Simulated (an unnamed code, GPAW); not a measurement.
# Accuracy in the optics of BaCa2As2 (model structure)

How far do the settings move the optical read-outs of BaCa2As2 (model structure)? The structure is a model built here, which may or may not match a known phase. It was built so: All Mg replaced by Ca and P replaced by As in the P-3m1 structure of BaMg2P2. The cell is first relaxed with the unnamed code.

Program: GPAW 26.7.0. Level of theory: DFT, LDA, plane-wave PAW (GPAW data sets), scalar-relativistic, RPA, optical limit. Results are calculated unless marked as measured.

## (1) Set-up

Symmetry: P-3m1, No. 164, trigonal system. Conventional cell: a = 4.895 Å, b = 4.895 Å, c = 8.534 Å, α = 90.00°, β = 90.00°, γ = 120.00°. Nearest to Ba lie 6 As at 3.69 Å. As has 4 Ca at 2.93 to 2.95 Å and 3 Ba at 3.69 Å nearest. Ca has 4 As at 2.93 to 2.95 Å nearest. All Mg replaced by Ca and P replaced by As in the P-3m1 structure of BaMg2P2. Farther neighbours are not listed.

## (2) Relaxation

Spectra hang on bond lengths, so the cell is first brought to its minimum.

This step: DFT, LDA, plane-wave PAW, default files, scalar-relativistic, relaxation (unnamed code).

Input file input.yaml:

```yaml
crystal:
  lattice:
    - [4.8947606029, 0.0, 0.0]
    - [-2.4473803014, 4.2389870275, 0.0]
    - [0.0, 0.0, 8.53416457]
  atoms:
    - { symbol: Ba, position: [0.0, 0.0, 0.0] }
    - { symbol: As, position: [0.3333333333, 0.6666666667, 0.27875147] }
    - { symbol: As, position: [0.6666666667, 0.3333333333, 0.72124853] }
    - { symbol: Ca, position: [0.3333333333, 0.6666666667, 0.62186273] }
    - { symbol: Ca, position: [0.6666666667, 0.3333333333, 0.37813727] }
kpoints:
  mp_grid: { grid: [5, 5, 3] }
scf:
  occupations: { method: fermi_dirac, width: 0.05 }
hamiltonian:
  xc: lda
output:
  forces: true
  stress: true
relax:
  f_tol: 0.02
  max_steps: 50
  cell: {}
```

The run is started by

```bash
> dft run input.yaml --threads 1 --pin off --max-ram 4096MiB --backend cpu --events-out ev --progress --plain --runs-dir out
```

Numbers of over 12 decimals in the logs are rounded to 6 here.

The program printed:

```text
Engine: dft, x86_64-unknown-linux-gnu
Pseudopotentials: kind: paw
Pseudopotential: Ba, paw, valence charge 10, recommended cutoff 420 eV (normal), Ba.paw
Pseudopotential: As, paw, valence charge 15, recommended cutoff 420 eV (normal), As.paw
Pseudopotential: Ca, paw, valence charge 10, recommended cutoff 420 eV (normal), Ca.paw
Functional definition: SPW92
  exchange = slater_x
[...]
cell:  # Å, volume = 153.4770 Å³
    - [4.778573, -2.8182232550311544e-11, 0]
    - [-2.389286, 4.138365, 0]
    - [0, 0, 7.760977]
  atoms:
    - { symbol: Ba, position: [0, 0, 0] }
    - { symbol: As, position: [0.333333, 0.666667, 0.253781] }
    - { symbol: As, position: [0.666667, 0.333333, 0.746219] }
    - { symbol: Ca, position: [0.333333, 0.666667, 0.638089] }
    - { symbol: Ca, position: [0.666667, 0.333333, 0.361911] }
[key lines of the parts left out:]
SCF converged after 6 iterations
Free energy (F): -18878.251218 eV
Fermi energy:    7.276628 eV
P = ⅓ Tr σ = 0.0016 GPa (0.016 kbar)
```

Elapsed: 20 s, on 1 thread of Intel Xeon Platinum 8488C (Sapphire Rapids), shared host; peak memory 0.48 GiB.

The steps of the relaxation:

```csv
step,energy less that of the first step (eV),largest force component (eV/Å),pressure (GPa),volume (Å³)
1,0.0000,0.5559,-3.63,177.07
2,-0.4464,0.1851,-1.37,160.27
3,-0.5052,0.0485,0.66,151.49
4,-0.5103,0.0404,-0.14,153.95
5,-0.5109,0.0063,-0.02,153.60
6,-0.5110,0.0048,0.01,153.48
7*,-0.5100,0.0048,0.00,153.48
```

Relaxation steps marked * repeat the geometry before them on a plane-wave basis chosen anew for their cell, so energy and pressure can jump there.

The run keeps the 12 symmetry operations that it works with, so distortions that break them were not tested.

```csv
"conventional cell, symmetrised",before,after,change
a (Å),4.895,4.779,-2.4 %
b (Å),4.895,4.779,-2.4 %
c (Å),8.534,7.761,-9.1 %
volume (Å³/atom),35.41,30.70,-13.3 %
```

The atoms that moved most (Å, as changes of fractional coordinates times the final cell):

```csv
atom,dx,dy,dz,length
As2,0.000,0.000,-0.194,0.194
As3,0.000,0.000,0.194,0.194
Ca4,0.000,0.000,0.126,0.126
Ca5,0.000,0.000,-0.126,0.126
```

The relaxed structure:

```xyz
5
Lattice="4.7786 0.0000 0.0000 -2.3893 4.1384 0.0000 0.0000 0.0000 7.7610" Properties=species:S:1:pos:R:3 pbc="T T T"
Ba    0.0000    0.0000    0.0000
As    0.0000    2.7589    1.9696
As    2.3893    1.3795    5.7914
Ca    0.0000    2.7589    4.9522
Ca    2.3893    1.3795    2.8088
```

The relaxation ends with a largest force component of 0.0048 eV/Å and a pressure of 0.00 GPa.

## (3) Ground state

The self-consistent density comes first; it also tells whether there is a gap, which decides the occupations and the need for a Drude term.

This step: DFT, LDA, plane-wave PAW (GPAW data sets), scalar-relativistic, ground state (GPAW 26.7.0).

Input file gs.py:

```python
from ase import Atoms
from ase.dft.bandgap import bandgap
from gpaw import GPAW, PW, FermiDirac

atoms = Atoms(['Ba', 'As', 'As', 'Ca', 'Ca'],
              cell=[[4.778572809680, -0.000000000029, 0.000000000000],
                    [-2.389286404815, 4.138365447031, 0.000000000000],
                    [0.000000000000, 0.000000000000, 7.760976982100]],
              scaled_positions=[[0.000000000000, 1.000000000000, 0.000000000000],
                                [0.333333333333, 0.666666666667, 0.253780786400],
                                [0.666666666667, 0.333333333333, 0.746219213600],
                                [0.333333333333, 0.666666666667, 0.638088741100],
                                [0.666666666667, 0.333333333333, 0.361911258900]],
              pbc=[True, True, True])
atoms.calc = GPAW(mode=PW(450), xc='LDA', kpts={'size': (6, 6, 3), 'gamma': True},
                  occupations=FermiDirac(0.05), maxiter=150, txt='gs.txt')
print('energy (eV)', atoms.get_potential_energy())
print('Fermi level (eV)', atoms.calc.get_fermi_level())
print('valence electrons', atoms.calc.get_number_of_electrons())
print('gap (eV)', bandgap(atoms.calc, output=None)[0])
print('direct gap (eV)', bandgap(atoms.calc, direct=True, output=None)[0])
atoms.calc.write('gs.gpw')
```

The run is started by

```bash
> OMP_NUM_THREADS=1 python gs.py
```

The program printed:

```text
__  _  _
 | _ |_)|_||  |
 |__||  | ||/\| - 26.7.0

Versions:
  Python: 3.12.14
  ASE:    3.29.0
  Numpy:  2.5.5
  Scipy:  1.18.1
  Libxc:  7.0.0

Input parameters:
  mode=PW(ecut=450.000000),
  kpts=MonkhorstPack(size=(6, 6, 3), gamma=True),
  maxiter=150,
  occupations=Occupations(name='fermi-dirac', width=0.05, fixmagmom=False),
  xc=XC(name='LDA')

Diagonalizing LCAO Hamiltonian
Converting LCAO to pw mode

[...]
|         21 |         7.449 |     0.000 |
|         22 |         8.055 |     0.000 |

Gap: 1.267 eV
Transition (v -> c):
  (s=0, k=0, n=19, [0.00, 0.00, 0.00]) -> (s=0, k=15, n=20, [0.50, 0.50, 0.00])
Direct/indirect transitions are different
Direct gap: 1.307 eV
Transition at: (s=0, k=15, n=19, [0.50, 0.50, 0.00])

--- standard output ---
energy (eV) -23.675690
Fermi level (eV) 4.982992
valence electrons 40.0
gap (eV) 1.266806
direct gap (eV) 1.307434
[key lines of the parts left out:]
Converged in 10 steps
Free energy:     -23.675691
dipole moment: (-14.422126, -24.979856, -46.846536)  # |e|*Ang
```

Read-outs, printed or worked out from the files:

```
energy                 : -23.68 eV
Fermi energy           : 4.983 eV
gap on the k-mesh      : 1.267 eV
direct gap on the mesh : 1.307 eV
electrons              : 40
```

There is a gap, 1.27 eV on this mesh (points off the mesh can give less), so no carriers' term is needed.

## (4) Bands for the response

At the fixed density, many empty bands are solved on the mesh of the response, since the spectrum sums over them.

This step: DFT, LDA, plane-wave PAW (GPAW data sets), scalar-relativistic, bands at fixed density (GPAW 26.7.0).

Input file nscf.py:

```python
from ase.dft.bandgap import bandgap
from gpaw import GPAW, FermiDirac

calc = GPAW('gs.gpw').fixed_density(kpts={'size': (6, 6, 4), 'gamma': True}, nbands=76, convergence={'bands': 70},
                                    occupations=FermiDirac(0.001), txt='nscf.txt')
print('gap (eV)', bandgap(calc, output=None)[0])
print('direct gap (eV)', bandgap(calc, direct=True, output=None)[0])
print('top band over the Fermi level (eV)', min(calc.get_eigenvalues(kpt=k)[69] for k in range(len(calc.get_ibz_k_points()))) - calc.get_fermi_level())
calc.write('full.gpw', mode='all')
```

The run is started by

```bash
> OMP_NUM_THREADS=1 python nscf.py
```

The program printed:

```text
Diagonalizing LCAO Hamiltonian
Converting LCAO to pw mode
convergence criteria:
- Maximum integral of absolute [eigenst]ate change: 4e-08 eV^2 / valence electron
maximum number of iterations: 150

SCF iterations
|iter     |      energy | eigst |  dens |
|iter:   1||             | +3.53 |       |
|iter:   2||             | +2.29 |       |
|iter:   3||             | +1.23 |       |
[...]
|iter:  17||             | -6.46 |       |
|iter:  18||             | -6.92 |       |
|iter:  19||             | -7.41c|       |
SCF steps: 19
  __  _  _
 | _ |_)|_||  |
 |__||  | ||/\| - 26.7.0

Versions:
  Python: 3.12.14
  ASE:    3.29.0
  Numpy:  2.5.5
  Scipy:  1.18.1
  Libxc:  7.0.0

Input parameters:
  mode=PW(ecut=450.000000),
  convergence={'bands': 70},
  gpts=array([24, 24, 40]),
  kpts=MonkhorstPack(size=(6, 6, 4), gamma=True),
  maxiter=150,
  nbands=76,
  occupations=Occupations(name='fermi-dirac', width=0.001, fixmagmom=False),
  parallel={},
  xc=XC(name='LDA')

--- standard output ---
gap (eV) 1.266806
direct gap (eV) 1.307433
top band over the Fermi level (eV) 19.793514
```

## (5) Dielectric function, RPA

Local fields let the induced charge screen the field inside the cell, which as a rule lowers ε, most along directions where the density is uneven.

This step: DFT, LDA, plane-wave PAW (GPAW data sets), scalar-relativistic, RPA, optical limit (GPAW 26.7.0).

Input file df.py:

```python
from gpaw.response.df import DielectricFunction

df = DielectricFunction('full.gpw', frequencies={'type': 'nonlinear', 'domega0': 0.03, 'omega2': 8},
                        ecut=80,
                        eta=0.1,
                        nbands=70,
                        txt='df.txt')
for direction in ['x', 'z']:
    df.get_dielectric_function(xc='RPA', direction=direction, filename=f'df_{direction}.csv')
```

The run is started by

```bash
> OMP_NUM_THREADS=1 python df.py
```

The program printed:

```text
Using integrator: PointIntegrator
NonLinearFrequencyDescriptor(from 0.000 to 62.066 eV, 492 points)
Nonperiodic BCs:  [False False False]
Using integrator: PointIntegrator
NonLinearFrequencyDescriptor(from 0.000 to 62.066 eV, 492 points)
Nonperiodic BCs:  [False False False]

Calculating chi0 body with:
    Ground state adapter containing:
    Number of spins: 1
    Number of kpoints: 144
    Number of irreducible kpoints: 24
    Number of completely occupied states: 20
    Number of partially occupied states: 20

    Linear response parametrization:
    q_c: [0.0, 0.0, 0.0]
[...]
Calculating chi0 optical extensions with:
    Ground state adapter containing:
    Number of spins: 1
    Number of kpoints: 144
    Number of irreducible kpoints: 24
    Number of completely occupied states: 20
    Number of partially occupied states: 20

    Linear response parametrization:
    Number of frequency points: 492
    Planewave cutoff: 80.0
    Number of bands: 70
    Number of planewaves: 251
    Broadening (eta): 0.1
Integrating chi0 head and wings.

Symmetries of q_c:
    Direct symmetries (Uq -> q): 12
    Indirect symmetries (TUq -> q): 0
In total 12 allowed symmetries.

24 groups of equivalent kpoints. 83.333333% reduction.

Integral kind: spectral function wings
```

Numbers from this step:

| Quantity | Value |
| --- | --- |
| electronic dielectric constant ε∞, mean over x, y and z (by symmetry where fewer were run) | 7.224 |
| centre of weight of the strongest loss peak in the window | 12.61 eV |

The Im ε has structure finer than the step of the table below, so its rows give means over 1 eV, whole bins alone (the curve runs from 0 to 19.7 eV). Peaks (eV: height): E ∥ x 1.7: 3.89, 4.0: 7.05, 5.7: 8.30; E ∥ z 3.2: 10.9, 4.3: 9.00.

Sum at mesh points, not converged in k; values under the direct gap are tails of Lorentzian lines. Table of Im ε by photon energy; means over each step:

```csv
photon energy (eV),E ∥ x,E ∥ z
1,0.785,0.178
2,3.42,2.95
3,5.15,8.46
4,6.11,7.47
5,6.47,5.79
6,6.77,4.26
7,3.69,3.00
8,1.65,1.80
9,1.25,1.79
10,1.26,1.33
11,0.853,0.902
12,0.617,0.666
13,0.595,0.692
14,0.659,0.542
15,0.735,0.630
16,0.581,0.573
17,0.489,0.475
18,0.487,0.382
19,0.548,0.426
```

## (6) Fewer bands

Against step 5, at the same geometry, the band count changes.

How many empty bands does the window need?

df.py, as its differences from that of step 5:

```diff
@@ -5,5 +5,5 @@
                         eta=0.1,
-                        nbands=70,
+                        nbands=36,
                         txt='df.txt')
-for direction in ['x', 'z']:
+for direction in ['x']:
     df.get_dielectric_function(xc='RPA', direction=direction, filename=f'df_{direction}.csv')
```

The run is started by

```bash
> OMP_NUM_THREADS=1 python df.py
```

The program printed:

```text
Using integrator: PointIntegrator
NonLinearFrequencyDescriptor(from 0.000 to 47.253 eV, 458 points)
Nonperiodic BCs:  [False False False]
Using integrator: PointIntegrator
NonLinearFrequencyDescriptor(from 0.000 to 47.253 eV, 458 points)
Nonperiodic BCs:  [False False False]

Calculating chi0 body with:
    Ground state adapter containing:
    Number of spins: 1
    Number of kpoints: 144
    Number of irreducible kpoints: 24
    Number of completely occupied states: 20
    Number of partially occupied states: 20

    Linear response parametrization:
    q_c: [0.0, 0.0, 0.0]
[...]
Calculating chi0 optical extensions with:
    Ground state adapter containing:
    Number of spins: 1
    Number of kpoints: 144
    Number of irreducible kpoints: 24
    Number of completely occupied states: 20
    Number of partially occupied states: 20

    Linear response parametrization:
    Number of frequency points: 458
    Planewave cutoff: 80.0
    Number of bands: 36
    Number of planewaves: 251
    Broadening (eta): 0.1
Integrating chi0 head and wings.

Symmetries of q_c:
    Direct symmetries (Uq -> q): 12
    Indirect symmetries (TUq -> q): 0
In total 12 allowed symmetries.

24 groups of equivalent kpoints. 83.333333% reduction.

Integral kind: spectral function wings
```

Read-outs, printed or worked out from the files:

```
electronic dielectric constant ε∞ along x : 6.989
```

The runs together. Im ε against photon energy; read off at these points:

```csv
photon energy (eV),base run,fewer bands
0.00,0,0
0.50,0.0854,0.0829
1.00,0.351,0.339
1.50,2.61,2.51
2.00,3.10,2.96
2.43,4.99,4.72
2.50,4.80,4.59
3.00,5.20,5.04
3.30,5.92,5.76
3.50,5.31,5.22
4.00,6.95,6.83
4.38,6.85,6.76
4.50,6.29,6.22
5.00,6.06,6.18
5.50,7.11,7.35
5.71,8.29,9.08
6.00,7.33,8.91
6.50,4.41,5.73
7.00,3.86,5.13
7.50,2.04,-
8.00,1.60,-
8.50,1.22,-
9.00,1.36,-
9.50,1.18,-
10.00,1.36,-
10.50,1.15,-
11.00,0.817,-
11.50,0.647,-
12.00,0.652,-
12.50,0.567,-
13.00,0.601,-
13.50,0.577,-
14.00,0.652,-
14.50,0.714,-
15.00,0.845,-
15.50,0.638,-
16.00,0.614,-
16.50,0.504,-
17.00,0.484,-
17.50,0.510,-
18.00,0.515,-
18.50,0.466,-
19.00,0.534,-
19.50,0.611,-
```

ε∞ along x goes from 7.21 to 6.99.

## (7) ALDA kernel

ALDA on top of RPA lets exchange and correlation respond too.

This step: DFT, LDA, plane-wave PAW (GPAW data sets), scalar-relativistic, linear-response TDDFT with the ALDA kernel, optical limit (GPAW 26.7.0).

Input file df.py:

```python
from gpaw.response.df import DielectricFunction

df = DielectricFunction('full.gpw', frequencies={'type': 'nonlinear', 'domega0': 0.03, 'omega2': 8},
                        ecut=80,
                        eta=0.1,
                        nbands=70,
                        txt='df.txt')
for direction in ['x']:
    df.get_dielectric_function(xc='ALDA', direction=direction, filename=f'df_{direction}.csv')
```

The run is started by

```bash
> OMP_NUM_THREADS=1 python df.py
```

The program printed:

```text
Using integrator: PointIntegrator
NonLinearFrequencyDescriptor(from 0.000 to 62.066 eV, 492 points)
Nonperiodic BCs:  [False False False]
Using integrator: PointIntegrator
NonLinearFrequencyDescriptor(from 0.000 to 62.066 eV, 492 points)
Nonperiodic BCs:  [False False False]

Calculating chi0 body with:
    Ground state adapter containing:
    Number of spins: 1
    Number of kpoints: 144
    Number of irreducible kpoints: 24
    Number of completely occupied states: 20
    Number of partially occupied states: 20

    Linear response parametrization:
    q_c: [0.0, 0.0, 0.0]
[...]
Calculating chi0 optical extensions with:
    Ground state adapter containing:
    Number of spins: 1
    Number of kpoints: 144
    Number of irreducible kpoints: 24
    Number of completely occupied states: 20
    Number of partially occupied states: 20

    Linear response parametrization:
    Number of frequency points: 492
    Planewave cutoff: 80.0
    Number of bands: 70
    Number of planewaves: 251
    Broadening (eta): 0.1
Integrating chi0 head and wings.

Symmetries of q_c:
    Direct symmetries (Uq -> q): 12
    Indirect symmetries (TUq -> q): 0
In total 12 allowed symmetries.

24 groups of equivalent kpoints. 83.333333% reduction.

Integral kind: spectral function wings
```

This step gave:

| Quantity | Value |
| --- | --- |
| electronic dielectric constant ε∞ along x | 7.774 |
| centre of weight of the strongest loss peak in the window | 12.72 eV |

The Im ε has structure finer than the step of the table below, so its rows give means over 0.5 eV, whole bins alone (the curve runs from 0 to 19.7 eV). Peaks (eV: height): base run 1.70: 3.89, 3.98: 7.05, 5.71: 8.30; ALDA kernel 1.70: 4.26, 3.94: 8.05, 5.66: 9.01.

The runs together. Im ε against photon energy; means over each step:

```csv
photon energy (eV),base run,ALDA kernel
0.5,0.0900,0.100
1.0,0.490,0.541
1.5,2.68,2.96
2.0,2.88,3.27
2.5,4.46,5.09
3.0,5.26,6.08
3.5,5.48,6.24
4.0,6.34,7.23
4.5,6.52,7.34
5.0,6.29,7.05
5.5,7.32,8.12
6.0,7.12,7.07
6.5,4.64,4.41
7.0,3.77,3.47
7.5,2.35,2.01
8.0,1.67,1.56
8.5,1.33,1.25
9.0,1.33,1.34
9.5,1.24,1.26
10.0,1.32,1.31
10.5,1.09,1.07
11.0,0.821,0.793
11.5,0.672,0.667
12.0,0.629,0.643
12.5,0.585,0.606
13.0,0.607,0.625
13.5,0.593,0.613
14.0,0.662,0.709
14.5,0.715,0.768
15.0,0.789,0.814
15.5,0.638,0.632
16.0,0.591,0.575
16.5,0.497,0.484
17.0,0.480,0.486
17.5,0.496,0.534
18.0,0.496,0.535
18.5,0.470,0.506
19.0,0.543,0.591
```

ε∞ along x goes from 7.21 to 7.77 and the centre of weight of the strongest loss peak goes from 12.6 to 12.7 eV.

[end of part 1 of 2]

[Machine, clock and banner lines and Python warnings are left out of the logs.]

[Logs are printed without paths, hosts, clocks, repeated set-up lines and the standing remarks that a program may print on its own settings, such as how far it seeks lower states.]

[Hosts, paths, dates, database ids (printed as entryN), source tags and the programs' standing remarks are cut or masked in the printed files.]
